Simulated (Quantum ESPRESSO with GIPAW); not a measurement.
## 7Li and 51V NMR of Li3VS4, calculated

Wanted: NMR shieldings for each site of Li3VS4.

Method: DFT, PBEsol, plane-wave PAW (pslibrary 1.0.0 recipes), scalar-relativistic, GIPAW; a patched development version of the program, in Quantum ESPRESSO with GIPAW 8.0dev (patched build).

## (1) The starting structure

Symmetry: P-43m, No. 215, cubic system. The conventional cell has a = 5.933 Å, b = 5.933 Å, c = 5.933 Å, α = 90.00°, β = 90.00°, γ = 90.00°. Nearest to V lie 4 S at 2.15 Å. Nearest to S lie 1 V at 2.15 Å and 3 Li at 2.46 Å. Li has 4 S at 2.46 Å nearest. Farther neighbours and most contacts between anions are not listed.

The cell is a computed entry of the Materials Project; it need not be the form that is stable at ambient conditions.

A relaxation of the atoms beforehand (Quantum ESPRESSO with GIPAW) moved none by more than 0.003 Å.

## (2) Self-consistent run

First the ground state. The response equations take the occupied wavefunctions as exact, so conv_thr is set much tighter than for an energy. No empty states are asked for: the response is solved without them. The mesh has a spacing of 0.22 Å⁻¹ at most. The PAW files were made with ld1.x from the pslibrary 1.0.0 recipes, with GIPAW reconstruction switched on.

Input file run_scf.py:

```python
from ase import Atoms
from ase.calculators.espresso import Espresso, EspressoProfile

atoms = Atoms(
    ['V', 'S', 'S', 'S', 'S', 'Li', 'Li', 'Li'],
    cell=[
        [5.93306391, 0.00000000, 0.00000000],
        [0.00000000, 5.93306391, 0.00000000],
        [0.00000000, 0.00000000, 5.93306391],
    ],
    scaled_positions=[
        [0.00000000, 0.00000000, 0.00000000],
        [0.79107069, 0.79107069, 0.20892931],
        [0.79107069, 0.20892931, 0.79107069],
        [0.20892931, 0.79107069, 0.79107069],
        [0.20892931, 0.20892931, 0.20892931],
        [0.50000000, 0.00000000, 0.00000000],
        [0.00000000, 0.50000000, 0.00000000],
        [0.00000000, 0.00000000, 0.50000000],
    ],
    pbc=True,
)
atoms.calc = Espresso(
    profile=EspressoProfile(command='mpirun -np 4 pw.x -nk 4', pseudo_dir='./'),
    pseudopotentials={
        'V': 'V.pbesol-spnl-kjpaw_psl.1.0.0-gipaw.UPF',
        'S': 'S.pbesol-n-kjpaw_psl.1.0.0-gipaw.UPF',
        'Li': 'Li.pbesol-sl-kjpaw_psl.1.0.0-gipaw.UPF',
    },
    input_data={
        'control': {'calculation': 'scf', 'prefix': 'x', 'outdir': './tmp/'},
        'system': {'ecutwfc': 55, 'ecutrho': 650, 'nbnd': 23},
        'electrons': {'conv_thr': 1.0e-10, 'mixing_beta': 0.7, 'electron_maxstep': 100},
    },
    kpts=(5, 5, 5),
    koffset=(1, 1, 1),
)
print('energy', atoms.get_potential_energy(), 'eV')
```

ASE writes espresso.pwi from it and starts pw.x, whose log goes to espresso.pwo.

Input file espresso.pwi:

```
&CONTROL
   calculation      = 'scf'
   outdir           = './tmp/'
   prefix           = 'x'
   pseudo_dir       = './'
/
&SYSTEM
   nbnd             = 23
   ecutwfc          = 55
   ecutrho          = 650
   ntyp             = 3
   nat              = 8
   ibrav            = 0
/
&ELECTRONS
   electron_maxstep = 100
   conv_thr         = 1e-10
   mixing_beta      = 0.7
/
&IONS
/
&CELL
/
&FCP
/
&RISM
/
ATOMIC_SPECIES
V 50.9415 V.pbesol-spnl-kjpaw_psl.1.0.0-gipaw.UPF
S 32.06 S.pbesol-n-kjpaw_psl.1.0.0-gipaw.UPF
Li 6.94 Li.pbesol-sl-kjpaw_psl.1.0.0-gipaw.UPF

K_POINTS automatic
5 5 5  1 1 1

CELL_PARAMETERS angstrom
5.93306391000000 0.00000000000000 0.00000000000000
0.00000000000000 5.93306391000000 0.00000000000000
0.00000000000000 0.00000000000000 5.93306391000000

ATOMIC_POSITIONS angstrom
V 0.0000000000 0.0000000000 0.0000000000  
S 4.6934729611 4.6934729611 1.2395909489  
S 4.6934729611 1.2395909489 4.6934729611  
S 1.2395909489 4.6934729611 4.6934729611  
S 1.2395909489 1.2395909489 1.2395909489  
Li 2.9665319550 0.0000000000 0.0000000000  
Li 0.0000000000 2.9665319550 0.0000000000  
Li 0.0000000000 0.0000000000 2.9665319550
```

Started as:

```bash
$ python run_scf.py
```

Log:

```text
Warning: card &CELL ignored
Warning: card &FCP ignored
Warning: card &RISM ignored

     using ibrav=0 with symmetry is DISCOURAGED, use correct ibrav instead

     bravais-lattice index     =            0
     lattice parameter (alat)  =      11.2119  a.u.
     unit-cell volume          =    1409.3981 (a.u.)^3
     number of atoms/cell      =            8
     number of atomic types    =            3
     number of electrons       =        46.00
     number of Kohn-Sham states=           23
     kinetic-energy cutoff     =      55.0000  Ry
     charge density cutoff     =     650.0000  Ry
     scf convergence threshold =      1.0E-10
     mixing beta               =       0.7000
     number of iterations used =            8  plain     mixing
     Exchange-correlation= SLA-PW-PSX-PSC
                           (   1   4  10   8   0   0   0)
[...]
V                13.00    50.94150     V ( 1.00)
     S                 6.00    32.06000     S ( 1.00)
     Li                3.00     6.94000     Li( 1.00)

     24 Sym. Ops. (no inversion) found
[...]
number of k points=    10
[...]
Dense  grid:   394511 G-vectors     FFT dimensions: (  96,  96,  96)

     Smooth grid:    77605 G-vectors     FFT dimensions: (  54,  54,  54)

     Initial potential from superposition of free atoms

     starting charge      45.9846, renormalised to      46.0000
     Starting wfcs are   41 randomized atomic wfcs

     Self-consistent Calculation

     iteration #  1     ecut=    55.00 Ry     beta= 0.70
     Davidson diagonalization with overlap
     ethr =  1.00E-02,  avg # of iterations =  2.0

     Threshold (ethr) on eigenvalues was too large:
     Diagonalizing with lowered threshold

     Davidson diagonalization with overlap
     ethr =  8.41E-04,  avg # of iterations =  2.0

     total energy              =    -517.21438627 Ry
     estimated scf accuracy    <       0.42184626 Ry

     iteration #  2     ecut=    55.00 Ry     beta= 0.70
     Davidson diagonalization with overlap
     ethr =  9.17E-04,  avg # of iterations =  5.1

     total energy              =    -516.97030406 Ry
     estimated scf accuracy    <       1.48906548 Ry

     iteration #  3     ecut=    55.00 Ry     beta= 0.70
[...]
total energy              =    -517.26644971 Ry
     estimated scf accuracy    <       1.40367074 Ry

[...]
negative rho (up, down):  1.647E-06 0.000E+00

[...]
negative rho (up, down):  1.012E-05 0.000E+00

[...]
negative rho (up, down):  3.862E-06 0.000E+00

[...]
total energy              =    -517.36189449 Ry
[...]
iteration # 21     ecut=    55.00 Ry     beta= 0.70
     Davidson diagonalization with overlap
     ethr =  3.09E-13,  avg # of iterations =  2.1

     negative rho (up, down):  8.855E-07 0.000E+00

     total energy              =    -517.36189449 Ry
     estimated scf accuracy    <          1.3E-10 Ry

     iteration # 22     ecut=    55.00 Ry     beta= 0.70
     Davidson diagonalization with overlap
     ethr =  2.86E-13,  avg # of iterations =  3.3

     negative rho (up, down):  8.848E-07 0.000E+00

     End of self-consistent calculation
     [one-electron energies left out]

!    total energy              =    -517.36189449 Ry
     total all-electron energy =     -5130.546634 Ry
     estimated scf accuracy    <          2.1E-11 Ry

     The total energy is the sum of the following terms:
     one-electron contribution =    -238.10767463 Ry
     hartree contribution      =     124.80039854 Ry
     xc contribution           =     -50.77342037 Ry
     ewald contribution        =    -106.06049436 Ry
     one-center paw contrib.   =    -247.22070368 Ry

     convergence has been achieved in  22 iterations
[...]
JOB DONE.
```

The job ended after 82 s (4 MPI ranks of Arm Neoverse V1, shared host; peak memory 2.1 GiB; 5.4 min of CPU time).

It converged in 22 cycles to an estimated accuracy of 2e-11 Ry, on 10 irreducible k-points.

## (3) GIPAW: job nmr

The job finds the current that a weak uniform field induces (applied as a long wave, q_gipaw) and the field that this current makes at each nucleus. On atoms with p or d valence electrons much of the paramagnetic part arises close to the nucleus, where the PAW partial waves rebuild the true states. pawproj makes the reconstruction use the PAW data sets' own projectors.

Input file nmr.in:

```
&inputgipaw
  job = 'nmr'
  prefix = 'x'
  tmp_dir = './tmp/'
  restart_mode = 'from_scratch'
  verbosity = 'low'
  q_gipaw = 0.01
  spline_ps = .true.
  conv_threshold = 1.0d-11
  use_nmr_macroscopic_shape = .false.
  pawproj(1) = .true.
  pawproj(2) = .true.
  pawproj(3) = .true.
/
```

Started as:

```bash
$ mpirun -np 4 gipaw.x -in nmr.in > nmr.out
```

Log:

```text
[banner, memory and clock lines left out]
[a note of our patched build left out]

     Parallelizing q-star over 1 images

     IMPORTANT: XC functional enforced from input :
     Exchange-correlation= PBESOL
                           (   1   4  10   8   0   0   0)
     Any further DFT definition will be discarded
     Please, verify this is what you really want

     negative rho (up, down):  8.848E-07 0.000E+00
[...]
alpha_pv=    126.9325 eV

     spline_ps is .false., expect some extrapolation errors

     q-space interpolation up to    66.00 Rydberg

     GIPAW job: nmr
     NMR macroscopic correction: no
[...]
Computing the magnetic susceptibility     isolve=0    ethr=  0.1000E-10
     Starting from scratch
     k-point #    1 of    10      pool #  1    cpu time:       2.2
[...]
End of magnetic susceptibility calculation

     f-sum rule (1st term):
           -44.0023          0.0000          0.0000
             0.0000        -44.0023          0.0000
             0.0000          0.0000        -44.0023

     f-sum rule (2nd term):
            -0.9186          0.0000          0.0000
             0.0000         -0.9186          0.0000
             0.0000          0.0000         -0.9186

     f-sum rule (should be   -44.9203):
           -44.9210          0.0000          0.0000
             0.0000        -44.9210          0.0000
             0.0000          0.0000        -44.9210

[... susceptibilities left out ...]
     Contributions to the NMR chemical shifts: -------------------------------

     Macroscopic shape contribution in ppm:                    0.00
             0.0000          0.0000          0.0000
             0.0000          0.0000          0.0000
             0.0000          0.0000          0.0000

     Core contribution in ppm:

     Atom  1  V   pos: (  0.000000  0.000000  0.000000)  core sigma:        1480.74
     Atom  2  S   pos: (  0.791071  0.791071  0.208929)  core sigma:         978.84
     Atom  3  S   pos: (  0.791071  0.208929  0.791071)  core sigma:         978.84
     Atom  4  S   pos: (  0.208929  0.791071  0.791071)  core sigma:         978.84
     Atom  5  S   pos: (  0.208929  0.208929  0.208929)  core sigma:         978.84
     Atom  6  Li  pos: (  0.500000  0.000000  0.000000)  core sigma:           0.00
     Atom  7  Li  pos: (  0.000000  0.500000  0.000000)  core sigma:           0.00
     Atom  8  Li  pos: (  0.000000  0.000000  0.500000)  core sigma:           0.00

     Bare contribution in ppm:

     Atom  1  V   pos: (  0.000000  0.000000  0.000000)  bare sigma:        -706.91
[...]
Atom  2  S   pos: (  0.791071  0.791071  0.208929)  bare sigma:         -31.92
[...]
Atom  3  S   pos: (  0.791071  0.208929  0.791071)  bare sigma:         -31.92
[...]
Atom  4  S   pos: (  0.208929  0.791071  0.791071)  bare sigma:         -31.92
[...]
Atom  5  S   pos: (  0.208929  0.208929  0.208929)  bare sigma:         -31.92
[...]
Atom  6  Li  pos: (  0.500000  0.000000  0.000000)  bare sigma:          16.89
[...]
Atom  7  Li  pos: (  0.000000  0.500000  0.000000)  bare sigma:          16.89
[...]
Atom  8  Li  pos: (  0.000000  0.000000  0.500000)  bare sigma:          16.89
[...]
Diamagnetic contribution in ppm:

     Atom  1  V   pos: (  0.000000  0.000000  0.000000)  dia sigma:          22.66
[...]
Atom  2  S   pos: (  0.791071  0.791071  0.208929)  dia sigma:          -5.47
[...]
Atom  3  S   pos: (  0.791071  0.208929  0.791071)  dia sigma:          -5.47
[...]
Atom  4  S   pos: (  0.208929  0.791071  0.791071)  dia sigma:          -5.47
[...]
Atom  5  S   pos: (  0.208929  0.208929  0.208929)  dia sigma:          -5.47
[...]
Atom  6  Li  pos: (  0.500000  0.000000  0.000000)  dia sigma:          70.03
[...]
Atom  7  Li  pos: (  0.000000  0.500000  0.000000)  dia sigma:          70.03
[...]
Atom  8  Li  pos: (  0.000000  0.000000  0.500000)  dia sigma:          70.03
[...]
Paramagnetic contribution in ppm:

     Atom  1  V   pos: (  0.000000  0.000000  0.000000)  para sigma:       -2659.01
[...]
Atom  2  S   pos: (  0.791071  0.791071  0.208929)  para sigma:       -1178.80
[...]
Atom  3  S   pos: (  0.791071  0.208929  0.791071)  para sigma:       -1178.80
[...]
Atom  4  S   pos: (  0.208929  0.791071  0.791071)  para sigma:       -1178.80
[...]
Atom  5  S   pos: (  0.208929  0.208929  0.208929)  para sigma:       -1178.80
[...]
Atom  6  Li  pos: (  0.500000  0.000000  0.000000)  para sigma:          -2.47
[...]
Atom  7  Li  pos: (  0.000000  0.500000  0.000000)  para sigma:          -2.47
[...]
Atom  8  Li  pos: (  0.000000  0.000000  0.500000)  para sigma:          -2.47
[...]
Paramagnetic US occ-occ contribution in ppm:

     Atom  1  V   pos: (  0.000000  0.000000  0.000000)  para_oo sigma:          -9.61
[...]
Atom  2  S   pos: (  0.791071  0.791071  0.208929)  para_oo sigma:           6.53
[...]
Atom  3  S   pos: (  0.791071  0.208929  0.791071)  para_oo sigma:           6.53
[...]
Atom  4  S   pos: (  0.208929  0.791071  0.791071)  para_oo sigma:           6.53
[...]
Atom  5  S   pos: (  0.208929  0.208929  0.208929)  para_oo sigma:           6.53
[...]
Atom  6  Li  pos: (  0.500000  0.000000  0.000000)  para_oo sigma:          -0.01
[...]
Atom  7  Li  pos: (  0.000000  0.500000  0.000000)  para_oo sigma:          -0.01
[...]
Atom  8  Li  pos: (  0.000000  0.000000  0.500000)  para_oo sigma:          -0.01
[...]
Paramagnetic US L_R Q_R contribution in ppm:

     Atom  1  V   pos: (  0.000000  0.000000  0.000000)  para_lq sigma:       -1271.63
[...]
Atom  2  S   pos: (  0.791071  0.791071  0.208929)  para_lq sigma:          17.34
[...]
Atom  3  S   pos: (  0.791071  0.208929  0.791071)  para_lq sigma:          17.34
[...]
Atom  4  S   pos: (  0.208929  0.791071  0.791071)  para_lq sigma:          17.34
[...]
Atom  5  S   pos: (  0.208929  0.208929  0.208929)  para_lq sigma:          17.34
[...]
Atom  6  Li  pos: (  0.500000  0.000000  0.000000)  para_lq sigma:          -0.12
[...]
Atom  7  Li  pos: (  0.000000  0.500000  0.000000)  para_lq sigma:          -0.12
[...]
Atom  8  Li  pos: (  0.000000  0.000000  0.500000)  para_lq sigma:          -0.12
[...]
Total NMR chemical shifts in ppm: ---------------------------------------
     (adopting the Simpson convention for anisotropy and asymmetry)-----------

     Atom  1  V   pos: (  0.000000  0.000000  0.000000)  Total sigma:       -3143.75
         -3143.7549         -0.0000          0.0000
            -0.0000      -3143.7549         -0.0000
             0.0000         -0.0000      -3143.7549

     V       1    anisotropy:      0.00    eta:    0.0000
[...]
Atom  2  S   pos: (  0.791071  0.791071  0.208929)  Total sigma:        -213.49
          -213.4876        356.2233       -356.2233
           356.2233       -213.4876       -356.2233
          -356.2233       -356.2233       -213.4876

     S       2    anisotropy:   1068.67    eta:    0.0000
[...]
Atom  3  S   pos: (  0.791071  0.208929  0.791071)  Total sigma:        -213.49
[... its tensor is left out ...]
     Atom  4  S   pos: (  0.208929  0.791071  0.791071)  Total sigma:        -213.49
[... its tensor is left out ...]
     Atom  5  S   pos: (  0.208929  0.208929  0.208929)  Total sigma:        -213.49
[... its tensor is left out ...]
     Atom  6  Li  pos: (  0.500000  0.000000  0.000000)  Total sigma:          84.32
            80.6818         -0.0000         -0.0000
            -0.0000         86.1403         -0.0000
             0.0000         -0.0000         86.1403

     Li      6    anisotropy:     -5.46    eta:    0.0000
[...]
Atom  7  Li  pos: (  0.000000  0.500000  0.000000)  Total sigma:          84.32
[... its tensor is left out ...]
     Atom  8  Li  pos: (  0.000000  0.000000  0.500000)  Total sigma:          84.32
[... its tensor is left out ...]
```

Run time: 10 min. Hardware: 4 MPI ranks; peak memory 1.4 GiB; 41 min of CPU time.

The f-sum rule is met to 7.0e-4 of 44.9 (0.002 %). Converged shieldings require that this miss be small, but a small miss does not prove them.

From the symmetric part of each tensor, with principal values σ11 ≤ σ22 ≤ σ33: σ_iso is their mean, the span is σ33 − σ11 and the skew 3(σ_iso − σ22)/span. (gipaw.x prints an anisotropy in another convention.)

| site | atom no. | atoms in cell | σ_iso (ppm) | span (ppm) | skew |
| --- | --- | --- | --- | --- | --- |
| V | 1 | 1 | -3144 | 0 | - |
| S | 2 | 4 | -213.5 | 1068.7 | 1.00 |
| Li | 6 | 3 | 84.32 | 5.46 | -1.00 |

The macroscopic shape term is switched off. For a spherical sample the valence susceptibility of this run would add about 4 ppm to every site, a rough estimate, since the susceptibility converges slowly and lacks part of the PAW terms. Differences within the crystal don't depend on it, but shieldings of different compounds can't be compared to better than a few ppm without it.

V sits on cubic site symmetry, where the tensor must be isotropic. An axis of order three or more runs through S and Li, so two principal values coincide and the skew is ±1. In this run the largest span is that of S (site symmetry 3m), with principal values -569.7, -569.7 and 499.0 ppm.

7Li and 33S also have a quadrupolar coupling here. It is not given: on PAW files the efg job of this gipaw.x leaves out the augmentation charge of neighbouring atoms and can miss by tens of per cent.

## (4) NMR parameters by site

A shielding is counted from the bare nucleus and a shift from a reference compound, with the opposite sign. Here the reference is a mean over several measured solids, with the slope held at one.

To turn shieldings into shifts, lines fitted to measured solids are used. 7Li: δ = (87.45 − σ), zero at aqueous Li+, fitted to 8 measured values, from Li2CO3, Li2O, Li2S, Li2Si2O5, LiBr, LiCl, LiF and LiPF6, with a scatter of 0.96 ppm r.m.s., with σ taken with the shape term of a sphere (4.0 ppm here). Kinds of site that fitted badly were split off after the misses were seen, so the scatter is that of the points kept.

Covalently bonded atoms count as neighbours within 1.18 times the sum of their radii. Otherwise a cation's neighbours lie within 1.2 times its shortest bond (1.3 for large cations, each anion's radius taken off where they differ), and an anion's are the cations that count it.

| site | atom no. | atoms in cell | surroundings | bonds (Å) | δ_iso (ppm) |
| --- | --- | --- | --- | --- | --- |
| V | 1 | 1 | VS4 | 2.147 | - |
| S | 2 | 4 | bound to VLi3 | 2.15 to 2.46 | - |
| Li | 6 | 3 | LiS4 | 2.461 | -0.86 |

## (5) Other settings and structures

Each row names what was changed: another mesh tests the sampling of the zone; another functional shows how far the paramagnetic term hangs on the exchange-correlation form.

Changes of σ_iso (ppm) against the run above (PBEsol, cutoffs 55 and 650 Ry, mesh 5×5×5, 47 min). Times are CPU times of pw.x and gipaw.x together, on 4 MPI ranks of Arm Neoverse V1, shared host; on a shared host they are rough.

| run | CPU time | f-sum miss | V | S | Li |
| --- | --- | --- | --- | --- | --- |
| mesh 6×6×6 | 50 min | 7.0e-4 | -0.0 | -0.0 | -0.00 |
| Wu-Cohen | 46 min | 5.0e-4 | -18.0 | -8.1 | +0.38 |

The largest move is -18.0 ppm, on V, from Wu-Cohen.

## (6) Results

```json
{
  "7Li shift": "-0.86 ppm",
  "51V shielding without shape term": "-3144 ppm",
  "33S shielding without shape term": "-213.5 ppm"
}
```

What this shows: 7Li has one site (LiS4), with isotropic shift -0.86 ppm. Going to mesh 6×6×6 changes no isotropic shielding by more than 0.02 ppm, so the main run is converged in that respect. A higher cutoff was not carried through on these files. The largest change with the functional is 18.0 ppm in absolute shielding; part of that drops out once each functional has its own reference line. This build of gipaw.x prints that it is not audited and that its numbers are no references by themselves. It also reports spline_ps as false although the input sets it; why was not traced.

[Banner, clock, file and message-heading lines were taken out of the pw.x and gipaw.x logs.]

[Logs are printed without paths, hosts, clocks, repeated set-up lines and the standing remarks that a program may print on its own settings, such as how far it seeks lower states.]

[Hosts, paths, dates, database ids (printed as entryN), source tags and the programs' standing remarks are cut or masked in the printed files.]

[Where no reference line passes its bar on scatter, no shift is given, so a measured shift of this compound may stand uncompared.]
